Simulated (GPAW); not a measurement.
# Derivative discontinuity of the GLLB-SC gap in monoclinic (C2/m) fluorine

## Problem

Solid fluorine is a crystal of F₂ molecules. The monoclinic C2/m cell considered here holds four atoms, that is, two molecules. A Kohn–Sham calculation gives its band gap as a difference of two levels in one fixed potential. The fundamental gap, the cost of removing an electron from the crystal less the energy gained on adding one, is larger by the derivative discontinuity: the amount by which the potential jumps when an electron enters the empty band. Anyone who reads a gap off a band structure needs to know the size of this correction.

The GLLB-SC potential supplies an explicit expression for it. The task is to estimate it from the Kohn–Sham gap and the valence-electron density alone. The starting structure for the calculations came from the Materials Project.

| quantity | symbol | value | unit | origin |
| --- | --- | --- | --- | --- |
| volume of the cell | V | 54.1 | Å³ | from the cell |
| valence electrons in the cell: 4 F × 7 | N | 28 | – | counted from the periodic table |
| origin of the cell | cell | relaxed in the database | – | structure |
| k-point mesh of the calculation | k | 8×8×4 | – | setting of the run |
| Kohn-Sham gap of the GLLB-SC potential on the mesh | E_g^KS | 3.876 | eV | computed [1] |
| gap with LDA along the band path (indirect) | E_g^0 | 2.329 | eV | computed [2] |

[1] Computed: GPAW 26.7.0, DFT, GLLB-SC with its derivative discontinuity, plane waves, PAW.

[2] Computed: GPAW 26.7.0, DFT, LDA, plane waves, PAW.

Constants: ħ^2/2m_0 = 3.81 eV Å²; e^2/4πε_0 = 14.4 eV Å; E_h = 27.211 eV.

1. Find the valence-electron density and the width W of a free-electron band that holds these electrons. Find also their plasma energy, and decide whether it is needed.
2. Express the GLLB constant K in eV^½ and find the largest discontinuity the Kohn–Sham gap allows.
3. Spread the valence levels like a free-electron band, give them equal weights, and estimate the discontinuity Δ_x.
4. Find the fundamental gap that follows, and judge what agreement with the full program would prove.

## Where the jump comes from

GLLB writes the response part of the exchange potential as a sum over filled states,

v_resp(r) = Σ_i K √(ε_r − ε_i) |ψ_i(r)|² / n(r)

with the reference level ε_r at the valence top. The constant K is fixed on the uniform electron gas, where v_resp = k_F/2π in atomic units. The average of √(ε_F − ε) over the Fermi sphere is 3πk_F/(16√2), so

K = 8√2/(3π²)

An added electron moves ε_r up to the conduction bottom, across the Kohn–Sham gap E_g^KS, written E_g below. For a level at depth d_i under the valence top, the root grows from √d_i to √(E_g + d_i). The expectation value of the resulting jump in the lowest empty state ψ_c is

Δ_x = K Σ_i w_i [√(E_g + d_i) − √d_i]

w_i = ∫ |ψ_c|² |ψ_i|² / n(r) d³r

The weights add up to one, because the |ψ_i|² add up to n(r). Two approximations close the estimate: all valence states get equal weight, and their depths follow a free-electron band, g(d) ∝ √(W − d).

## Density and band width

n = N/V = 28 / 54.10 Å³ = 0.5176 Å⁻³

W = (ħ²/2m₀)(3π²n)^(2/3) = 3.8100 × (15.33)^(2/3) = 23.5 eV

The plasma energy follows from the same density:

ħω_p = √[8πn (e²/4πε₀)(ħ²/2m₀)]

ħω_p = √(13.01 × 14.400 × 3.8100) = 26.72 eV

It does not appear in the expression for Δ_x and is not needed further.

## The constant and the upper bound

K carries the root of an energy, so the conversion from atomic units takes the root of the Hartree energy:

K = [8√2/(3π²)] × √27.211 = 1.993 eV^½

The bracket √(E_g + d) − √d is largest at d = 0. With all weight at the valence top,

Δ^max = K√E_g = 1.993 × √3.876 = 3.92 eV

In the opposite limit, E_g → 0, every bracket vanishes, as it must for a metal.

## Sum over the valence band

The band is cut into six slices of depth, from aW to bW. Integrating g(d) gives each slice the share (1 − a)^(3/2) − (1 − b)^(3/2), and the bracket is taken at the middle of the slice.

valence band cut into six slices of depth: share of the states, (1 − a)^{3/2} − (1 − b)^{3/2} for a slice from aW to bW, and the jump at its middle (from W and E_g):

| slice (a to b) | depth d (eV) | share | √(E_g + d) − √d | product |
| --- | --- | --- | --- | --- |
| 0 to 0.04 | 0.470 | 0.0594 | 1.40 | 0.0831 |
| 0.04 to 0.12 | 1.88 | 0.115 | 1.03 | 0.118 |
| 0.12 to 0.25 | 4.35 | 0.176 | 0.783 | 0.138 |
| 0.25 to 0.45 | 8.22 | 0.242 | 0.611 | 0.148 |
| 0.45 to 0.7 | 13.5 | 0.244 | 0.494 | 0.120 |
| 0.7 to 1 | 20.0 | 0.164 | 0.414 | 0.0681 |

Adding the last column gives Σ = 0.675 eV^½, and

Δ_x = KΣ = 1.993 × 0.675 = 1.35 eV

The bracket falls steeply at first and then ever more slowly, so its mean over a slice exceeds its value at the middle. The states also crowd towards the shallow side of each slice, where the bracket is larger. Finer slices would therefore raise the result, by roughly one per cent.

The fundamental gap and the ratio follow:

E_g^QP = E_g + Δ_x = 3.876 + 1.35 = 5.226 eV

Δ_x/E_g = 1.35/3.876 = 0.348

Near these values Δ_x grows roughly as E_g^0.9 and falls roughly as W^−0.4. The choice of gap therefore matters most. The LDA gap in the data belongs to another potential; putting it in place of E_g would lower Δ_x by about a third.

| step | symbol | value | unit |
| --- | --- | --- | --- |
| valence-electron density | n | 0.5176 | 1/Å³ |
| free-electron plasma energy | ħω_p | 26.72 | eV |
| constant in eV^(1/2) | K | 1.993 | eV^(1/2) |
| free-electron width of the valence band | W | 23.5 | eV |
| bound | Δ^max | 3.92 | eV |
| sum of the products | Σ | 0.675 | eV^(1/2) |
| derivative discontinuity | Δ_x | 1.35 | eV |
| fundamental gap | E_g^QP | 5.226 | eV |
| ratio to the Kohn-Sham gap | Δ_x/E_g^KS | 0.348 | – |

| quantity | this estimate | held against | unit | estimate less reference |
| --- | --- | --- | --- | --- |
| discontinuity, against the program's value from the true orbitals | 1.35 | 1.49 (a) | eV | −0.14 (−9.4 %) |
| gap, against the program's sum | 5.226 | 5.365 (a) | eV | −0.14 (−2.6 %) |

(a) Full calculation, as in [1].

## What the agreement means

The reference is a GLLB-SC calculation with the true orbitals, not a measurement. The estimate of Δ_x lies 0.14 eV below it. The gap shows the same miss, made to look smaller because both sums contain the same Kohn–Sham gap.

The coarse slices explain only a small part of the miss. The larger cause can be argued from the molecule. Its highest filled levels, the antibonding π pair, hold 4 of the 14 valence electrons, or about 0.3 of the weight, close to the valence top. The bonding 2p levels, a few eV deeper, hold about 0.4, and the deep 2s levels about 0.3. With brackets of roughly 1.4, 0.8 and 0.4 eV^½ read from the table, the sum becomes about 0.86 eV^½ and Δ_x about 1.7 eV. Real level depths with equal weights would thus overshoot the reference.

Unequal weights should pull the value back. The lowest empty state is the antibonding σ orbital, concentrated along the molecular axis. It overlaps the filled σ levels, which lie deeper, better than the π levels at the top. The closeness of the free-electron estimate therefore probably rests in part on two errors that cancel.

The comparison tests the spread and the weights, but not K, which both sides take from the electron gas. That is a doubtful source for a crystal of small molecules, where an added charge sits largely on one molecule and the true gap commonly exceeds the Kohn–Sham gap by several eV. The estimate thus puts the GLLB-SC discontinuity at 1.35 eV, against 1.49 eV from the full program. A G₀W₀ calculation for the same crystal gives a fundamental gap of roughly 8 eV, well above either GLLB-SC sum.

## Range of validity

- **Temperature:** The formula assumes a filled valence band and an empty conduction band, which holds for solid fluorine at any temperature at which it exists. Lattice motion, including zero-point motion, shifts the gap separately and needs an electron–phonon calculation.
- **Size:** It applies to a bulk crystal. In a small cluster or a single molecule, the charging energy takes over, and total-energy differences between charge states are the better route.
- **Doping:** It holds for an undoped insulator. Once carriers occupy a band, the reference level already lies inside it and the jump across the gap is lost; screening by the carriers then sets the change of the gap.
- **Coupling:** It describes band states in a rigid lattice. Where a carrier distorts its surroundings and traps itself, as is plausible for holes in a halogen crystal, polaron energies are needed. Light absorption can begin below the fundamental gap because electron and hole bind into an exciton.

Measured cost of this study's runs, whether or not they are used above (GPAW, F, 4 atoms, cutoff 600 eV), all on 4 MPI ranks of Arm Neoverse V1, shared host:

| run | level | k-mesh | bands | screening cutoff | frequencies | wall time |
| --- | --- | --- | --- | --- | --- | --- |
| SCF | LDA | 10×10×4 | – | – | – | 24 s |
| bands | LDA | – | – | – | – | 15 s |
| states at fixed density | LDA | 4×4×2 | 192 | – | – | 31 s |
| G0W0 | LDA | 4×4×2 | 29 | 39 eV | plasmon pole | 10 s |
| G0W0 | LDA | 4×4×2 | 84 | 78 eV | plasmon pole | 27 s |
| SCF | GLLB-SC | 8×8×4 | – | – | – | 26 s |
| G0W0 | LDA | 4×4×2 | – | 130 eV | plasmon pole | 93 s |
| G0W0 | LDA | 4×4×2 | 84 | 78 eV | full frequency | 44 s |
| states at fixed density | LDA | 4×4×1 | 94 | – | – | 15 s |
| G0W0 | LDA | 4×4×1 | 84 | 78 eV | plasmon pole | 11 s |
| states at fixed density | LDA | 6×6×2 | 39 | – | – | 16 s |
| G0W0 | LDA | 6×6×2 | 29 | 39 eV | plasmon pole | 29 s |

Each time is that of one step. Some steps read the files of earlier runs, which need not all be listed here.
